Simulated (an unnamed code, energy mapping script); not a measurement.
# EuGe3Pt: energy mapping under PBE+U (6 eV), part 2 of 2

How strongly do the moments of EuGe3Pt couple under PBE+U (6 eV)? The plan is to run several orders and fit a Heisenberg model.

PBE with U = 6 eV on Eu f, ortho-atomic projectors; plane waves, U on orthogonalised atomic orbitals unless named otherwise, collinear spin, no spin–orbit coupling.

So far. Step 9 (Parallel start in cell C (10 atoms)): The run ends ferromagnetic. For each magnetic atom its energy differs from the parallel run of the first cell by -0.23 meV, an error that one common reference would have brought in. Step 10 (Compensated +− start in cell C (10 atoms)): The run ends antiferromagnetic, 2.66 meV a magnetic atom below the parallel order of its cell (energies taken at zero occupation width, not the printed F).

## 11. Order 7: parallel, cell D of 15 atoms

input.yaml reads:

```yaml
crystal:
  lattice:
    - [-2.23165, 2.23165, 5.03125]
    - [4.4633, 4.4633, 0.0]
    - [-6.69495, 2.23165, -5.03125]
  atoms:
    - { symbol: Eu, position: [0.0, 0.0, 0.0], spin: 7.0 }
    - { symbol: Eu, position: [0.666666667, 0.333333333, 0.666666667], spin: 7.0 }
    - { symbol: Eu, position: [0.333333333, 0.666666667, 0.333333333], spin: 7.0 }
    - { symbol: Ge, position: [0.539333333, 0.865166667, 0.730333333] }
    - { symbol: Ge, position: [0.206, 0.1985, 0.397] }
    - { symbol: Ge, position: [0.872666667, 0.531833333, 0.063666667] }
    - { symbol: Ge, position: [0.509173333, 0.247706667, 0.995413333] }
    - { symbol: Ge, position: [0.17584, 0.58104, 0.66208] }
    - { symbol: Ge, position: [0.842506667, 0.914373333, 0.328746667] }
    - { symbol: Ge, position: [0.17584, 0.08104, 0.66208] }
    - { symbol: Ge, position: [0.842506667, 0.414373333, 0.328746667] }
    - { symbol: Ge, position: [0.509173333, 0.747706667, 0.995413333] }
    - { symbol: Pt, position: [0.863346667, 0.784163333, 0.568326667] }
    - { symbol: Pt, position: [0.530013333, 0.117496667, 0.234993333] }
    - { symbol: Pt, position: [0.19668, 0.45083, 0.90166] }
magnetization:
  spin_polarized: true
kpoints:
  mp_grid: { grid: [5, 5, 5] }
hamiltonian:
  xc: pbe
  hubbard:
    sites:
      - { species: Eu, l: f, u_eff: 6.0 }
      - { site: 0, l: f, u_eff: 6.0, starting_ns: [{ spin: up, occupation_matrix: eu1_major }, { spin: down, occupation_matrix: eu1_minor }] }
      - { site: 1, l: f, u_eff: 6.0, starting_ns: [{ spin: up, occupation_matrix: eu1_major }, { spin: down, occupation_matrix: eu1_minor }] }
      - { site: 2, l: f, u_eff: 6.0, starting_ns: [{ spin: up, occupation_matrix: eu1_major }, { spin: down, occupation_matrix: eu1_minor }] }
    projectors: ortho-atomic
    occupation_matrices:
      eu1_major:
        matrix:
          - [0.992, 0.0, 0.0, 0.0, 0.0, 0.0, 0.0]
          - [0.0, 0.992, 0.0, 0.0, 0.0, -0.002, 0.0]
          - [0.0, 0.0, 0.992, 0.0, 0.0, 0.0, 0.002]
          - [0.0, 0.0, 0.0, 0.993, 0.0, 0.0, 0.0]
          - [0.0, 0.0, 0.0, 0.0, 0.988, 0.0, 0.0]
          - [0.0, -0.002, 0.0, 0.0, 0.0, 0.992, 0.0]
          - [0.0, 0.0, 0.002, 0.0, 0.0, 0.0, 0.992]
      eu1_minor:
        matrix:
          - [0.002, 0.0, 0.0, 0.0, 0.0, 0.0, 0.0]
          - [0.0, 0.001, 0.0, 0.0, 0.0, 0.0, 0.0]
          - [0.0, 0.0, 0.001, 0.0, 0.0, 0.0, 0.0]
          - [0.0, 0.0, 0.0, 0.002, 0.0, 0.0, 0.0]
          - [0.0, 0.0, 0.0, 0.0, 0.002, 0.0, 0.0]
          - [0.0, 0.0, 0.0, 0.0, 0.0, 0.001, 0.0]
          - [0.0, 0.0, 0.0, 0.0, 0.0, 0.0, 0.001]
scf:
  occupations: { method: fermi_dirac, width: 0.1 }
output:
  eigenvalues: true
```

Run with:

```
> dft run input.yaml --threads 4 --pin off --max-ram 8192MiB --backend cpu --events-out ev --progress --plain --runs-dir out
```

Elapsed: 3.1 min, on 4 threads of Arm Neoverse V2, shared host; peak memory 3.3 GiB; 12 min of CPU time.

The run ends ferromagnetic. For each magnetic atom its energy differs from the parallel run of the first cell by -5.44 meV, an error that one common reference would have brought in.

## 12. Order 8: uncompensated ++−, cell D of 15 atoms

This order reverses 2.67 of the 4 neighbours at 4.46 Å, 4 of the 8 neighbours at 5.94 Å and 1.33 of the 4 neighbours at 6.31 Å, counted for an average magnetic atom.

Edit input.yaml of step 11 so:

```diff
@@ -8,3 +8,3 @@
     - { symbol: Eu, position: [0.666666667, 0.333333333, 0.666666667], spin: 7.0 }
-    - { symbol: Eu, position: [0.333333333, 0.666666667, 0.333333333], spin: 7.0 }
+    - { symbol: Eu, position: [0.333333333, 0.666666667, 0.333333333], spin: -7.0 }
     - { symbol: Ge, position: [0.539333333, 0.865166667, 0.730333333] }
@@ -32,3 +32,3 @@
       - { site: 1, l: f, u_eff: 6.0, starting_ns: [{ spin: up, occupation_matrix: eu1_major }, { spin: down, occupation_matrix: eu1_minor }] }
-      - { site: 2, l: f, u_eff: 6.0, starting_ns: [{ spin: up, occupation_matrix: eu1_major }, { spin: down, occupation_matrix: eu1_minor }] }
+      - { site: 2, l: f, u_eff: 6.0, starting_ns: [{ spin: up, occupation_matrix: eu1_minor }, { spin: down, occupation_matrix: eu1_major }] }
     projectors: ortho-atomic
```

Run time: 3.7 min. Hardware: 4 threads; peak memory 3.4 GiB.

The run ends ferrimagnetic, 1.19 meV a magnetic atom below the parallel order of its cell (energies taken at zero occupation width, not the printed F).

## 13. Run 9 (parallel; cell E, 15 atoms)

This run holds the same structure in another cell (a 5.939 → 4.463 Å, b 6.312 → 8.667 Å, α 111.4 → 71.0°, β 96.0 → 75.1°, γ 90.0 → 75.1°).

input.yaml reads:

```yaml
crystal:
  lattice:
    - [0.0, -4.4633, 0.0]
    - [-6.69495, -2.23165, 5.03125]
    - [-6.69495, -2.23165, -5.03125]
  atoms:
    - { symbol: Eu, position: [0.333333333, 0.666666667, 0.666666667], spin: 7.0 }
    - { symbol: Eu, position: [0.666666667, 0.333333333, 0.333333333], spin: 7.0 }
    - { symbol: Eu, position: [0.0, 0.0, 0.0], spin: 7.0 }
    - { symbol: Ge, position: [0.333333333, 0.071166667, 0.262166667] }
    - { symbol: Ge, position: [0.666666667, 0.737833333, 0.928833333] }
    - { symbol: Ge, position: [0.0, 0.4045, 0.5955] }
    - { symbol: Ge, position: [0.833333333, 0.923546667, 0.409786667] }
    - { symbol: Ge, position: [0.166666667, 0.590213333, 0.076453333] }
    - { symbol: Ge, position: [0.5, 0.25688, 0.74312] }
    - { symbol: Ge, position: [0.5, 0.75688, 0.24312] }
    - { symbol: Ge, position: [0.833333333, 0.423546667, 0.909786667] }
    - { symbol: Ge, position: [0.166666667, 0.090213333, 0.576453333] }
    - { symbol: Pt, position: [0.333333333, 0.314176667, 0.019156667] }
    - { symbol: Pt, position: [0.666666667, 0.980843333, 0.685823333] }
    - { symbol: Pt, position: [0.0, 0.64751, 0.35249] }
magnetization:
  spin_polarized: true
kpoints:
  mp_grid: { grid: [7, 7, 7] }
hamiltonian:
  xc: pbe
  hubbard:
    sites:
      - { species: Eu, l: f, u_eff: 6.0 }
      - { site: 0, l: f, u_eff: 6.0, starting_ns: [{ spin: up, occupation_matrix: eu1_major }, { spin: down, occupation_matrix: eu1_minor }] }
      - { site: 1, l: f, u_eff: 6.0, starting_ns: [{ spin: up, occupation_matrix: eu1_major }, { spin: down, occupation_matrix: eu1_minor }] }
      - { site: 2, l: f, u_eff: 6.0, starting_ns: [{ spin: up, occupation_matrix: eu1_major }, { spin: down, occupation_matrix: eu1_minor }] }
    projectors: ortho-atomic
    occupation_matrices:
      eu1_major:
        matrix:
          - [0.992, 0.0, 0.0, 0.0, 0.0, 0.0, 0.0]
          - [0.0, 0.992, 0.0, 0.0, 0.0, -0.002, 0.0]
          - [0.0, 0.0, 0.992, 0.0, 0.0, 0.0, 0.002]
          - [0.0, 0.0, 0.0, 0.993, 0.0, 0.0, 0.0]
          - [0.0, 0.0, 0.0, 0.0, 0.988, 0.0, 0.0]
          - [0.0, -0.002, 0.0, 0.0, 0.0, 0.992, 0.0]
          - [0.0, 0.0, 0.002, 0.0, 0.0, 0.0, 0.992]
      eu1_minor:
        matrix:
          - [0.002, 0.0, 0.0, 0.0, 0.0, 0.0, 0.0]
          - [0.0, 0.001, 0.0, 0.0, 0.0, 0.0, 0.0]
          - [0.0, 0.0, 0.001, 0.0, 0.0, 0.0, 0.0]
          - [0.0, 0.0, 0.0, 0.002, 0.0, 0.0, 0.0]
          - [0.0, 0.0, 0.0, 0.0, 0.002, 0.0, 0.0]
          - [0.0, 0.0, 0.0, 0.0, 0.0, 0.001, 0.0]
          - [0.0, 0.0, 0.0, 0.0, 0.0, 0.0, 0.001]
scf:
  occupations: { method: fermi_dirac, width: 0.1 }
output:
  eigenvalues: true
```

It took 6.9 min on 4 threads; peak memory 4.8 GiB; 27 min of CPU time.

The run ends ferromagnetic. For each magnetic atom its energy differs from the parallel run of the first cell by 0.72 meV, an error that one common reference would have brought in.

## 14. Order 10: uncompensated ++−, cell E of 15 atoms

This order reverses 1.33 of the 4 neighbours at 4.46 Å, 5.33 of the 8 neighbours at 5.94 Å and 2.67 of the 4 neighbours at 6.31 Å, counted for an average magnetic atom.

Edit input.yaml of step 13 so:

```diff
@@ -8,3 +8,3 @@
     - { symbol: Eu, position: [0.666666667, 0.333333333, 0.333333333], spin: 7.0 }
-    - { symbol: Eu, position: [0.0, 0.0, 0.0], spin: 7.0 }
+    - { symbol: Eu, position: [0.0, 0.0, 0.0], spin: -7.0 }
     - { symbol: Ge, position: [0.333333333, 0.071166667, 0.262166667] }
@@ -32,3 +32,3 @@
       - { site: 1, l: f, u_eff: 6.0, starting_ns: [{ spin: up, occupation_matrix: eu1_major }, { spin: down, occupation_matrix: eu1_minor }] }
-      - { site: 2, l: f, u_eff: 6.0, starting_ns: [{ spin: up, occupation_matrix: eu1_major }, { spin: down, occupation_matrix: eu1_minor }] }
+      - { site: 2, l: f, u_eff: 6.0, starting_ns: [{ spin: up, occupation_matrix: eu1_minor }, { spin: down, occupation_matrix: eu1_major }] }
     projectors: ortho-atomic
```

Elapsed: 6.3 min, on 4 threads; peak memory 4.9 GiB; 25 min of CPU time.

The run ends ferrimagnetic, 1.41 meV a magnetic atom below the parallel order of its cell (energies taken at zero occupation width, not the printed F).

## 15. From energies to couplings

Each energy difference is a sum of couplings weighted by the pairs that the order reverses. A few near shells are fitted to the differences by least squares. Energies are those extrapolated to zero occupation width, not the free energies F.

Energies from the parallel order of the same cell:

| order | atoms | energy (meV a magnetic atom) | moments (μB) | moments kept as typed | opposed neighbours at 4.46, 5.94, 6.31 Å |
| --- | --- | --- | --- | --- | --- |
| parallel in cell A | 10 | 0.00 | 6.92 | yes | 0, 0, 0 |
| compensated +− in cell A | 10 | -1.18 | 6.93 | yes | 4, 4, 0 |
| parallel in cell B | 10 | 0.00 | 6.92 | yes | 0, 0, 0 |
| compensated +− in cell B | 10 | -1.69 | 6.93 | yes | 2, 4, 4 |
| parallel in cell C | 10 | 0.00 | 6.92 | yes | 0, 0, 0 |
| compensated +− in cell C | 10 | -2.66 | 6.93 | yes | 0, 8, 0 |
| parallel in cell D | 15 | 0.00 | 6.92 | yes | 0, 0, 0 |
| uncompensated ++− in cell D | 15 | -1.19 | 6.93 | yes | 2.67, 4, 1.33 |
| parallel in cell E | 15 | 0.00 | 6.92 | yes | 0, 0, 0 |
| uncompensated ++− in cell E | 15 | -1.41 | 6.93 | yes | 1.33, 5.33, 2.67 |

Fitted to E = −Σ J e·e over ordered pairs of unit vectors (J > 0 favours parallel moments):

| pair | distance (Å) | neighbours | J (meV) |
| --- | --- | --- | --- |
| Eu–Eu | 4.46 | 4 | 0.0135 |
| Eu–Eu | 5.94 | 8 | -0.0610 |
| Eu–Eu | 6.31 | 4 | -0.0518 |
| Eu–Eu | 8.67 | 16 | -0.0525 |

Adding the shell at 8.93 Å gives 0.019, -0.040, -0.054, -0.063 and -0.028 meV and a mean-field temperature of 8.34 K, an exact solve that tests nothing.

The script's first fit left out a shell that the energies need; these couplings, and the temperatures drawn from them, were computed anew from the same energies.

Limits of this fit: the parallel runs differ by 6.8 meV between cells, so mesh or basis is not converged.

In mean field these couplings order at 9.1 K, at q = (1.00, 1.00, 1.00) in fractions of the conventional cell's reciprocal vectors, and give a Curie–Weiss temperature of -11.5 K.

## 16. Ordering temperature by Monte Carlo

Mean field ignores fluctuations and overstates the ordering temperature, so the model is also sampled. The heat capacity peaks where order sets in.

Classical unit spins with these couplings on 8×8×4 copies of a cell that holds the lowest order (512 spins), heat-bath sweeps, cooled from random directions, 300 sweeps to settle and 900 measured at each temperature.

| T (K) | order along the lowest pattern | net moment | heat capacity (k_B a spin) |
| --- | --- | --- | --- |
| 1.09 | 0.96 | 0.01 | 0.98 |
| 2.03 | 0.91 | 0.01 | 1.05 |
| 2.97 | 0.87 | 0.01 | 1.31 |
| 3.91 | 0.81 | 0.02 | 1.46 |
| 4.85 | 0.75 | 0.02 | 1.33 |
| 5.79 | 0.67 | 0.02 | 1.85 |
| 6.26 | 0.63 | 0.02 | 1.90 |
| 7.19 | 0.50 | 0.02 | 2.35 |
| 8.13 | 0.30 | 0.03 | 1.77 |
| 9.07 | 0.15 | 0.03 | 0.38 |
| 10.0 | 0.11 | 0.03 | 0.17 |

The smoothed heat capacity peaks at 7.4 K.

## 17. Results

```yaml
lowest_order_tried: compensated +− in cell C
largest_fitted_value_eu_eu_at_5p94_a: -0.0610 meV
ordering_temperature_mean_field: 9.1 K
heat_capacity_peak_monte_carlo: 7.4 K
```

In words: Of the orders tried, EuGe3Pt prefers the order “compensated +− in cell C” under PBE+U (6 eV), with 0 of 4 neighbours at 4.46 Å, 8 of 8 neighbours at 5.94 Å and 0 of 4 neighbours at 6.31 Å opposed, and the heat capacity of the fitted model peaks near 7.4 K (Monte Carlo, classical spins). The largest fitted coupling is the Eu–Eu pair at 5.94 Å, antiferromagnetic at -0.061 meV. The orders also reverse pairs at 8.93 Å, which are not fitted, so the fitted values hold their part too. With 5 differences for 4 couplings the fit misses by 0.075 meV at most, a small part of the spread. In the fitted orders moments change by up to 0.12 % against the parallel run of the same cell, so their size stays put. Every order is gapless on its mesh at this level. In a metal exchange reaches farther, and a short model of fixed moments is less apt. The fit is in doubt: the parallel runs differ by 6.8 meV between cells, so mesh or basis is not converged. The couplings are then rough, the small ones most of all. Monte Carlo puts the peak at 0.81 of the mean-field temperature, since mean field leaves out fluctuations. In tests on simple cubic and body-centred models such peaks lay 5 to 6 % under the bulk value. The parallel order holds 7 μB a magnetic atom, spin 3.5; the common factor (S+1)/S would raise the classical 7.4 K to 9.51 K, a correction that often overshoots.

[Logs and program files are shortened in this print: banners, set-up blocks, solver, clock and traceback lines can be left out without a mark of their own.]

[Logs are printed without paths, hosts, clocks, repeated set-up lines and the standing remarks that a program may print on its own settings, such as how far it seeks lower states.]

[Hosts, paths, dates, database ids (printed as entryN), source tags and the programs' standing remarks are cut or masked in the printed files.]

[Where a cell is said to come from a database of computed structures, the database is the Materials Project.]
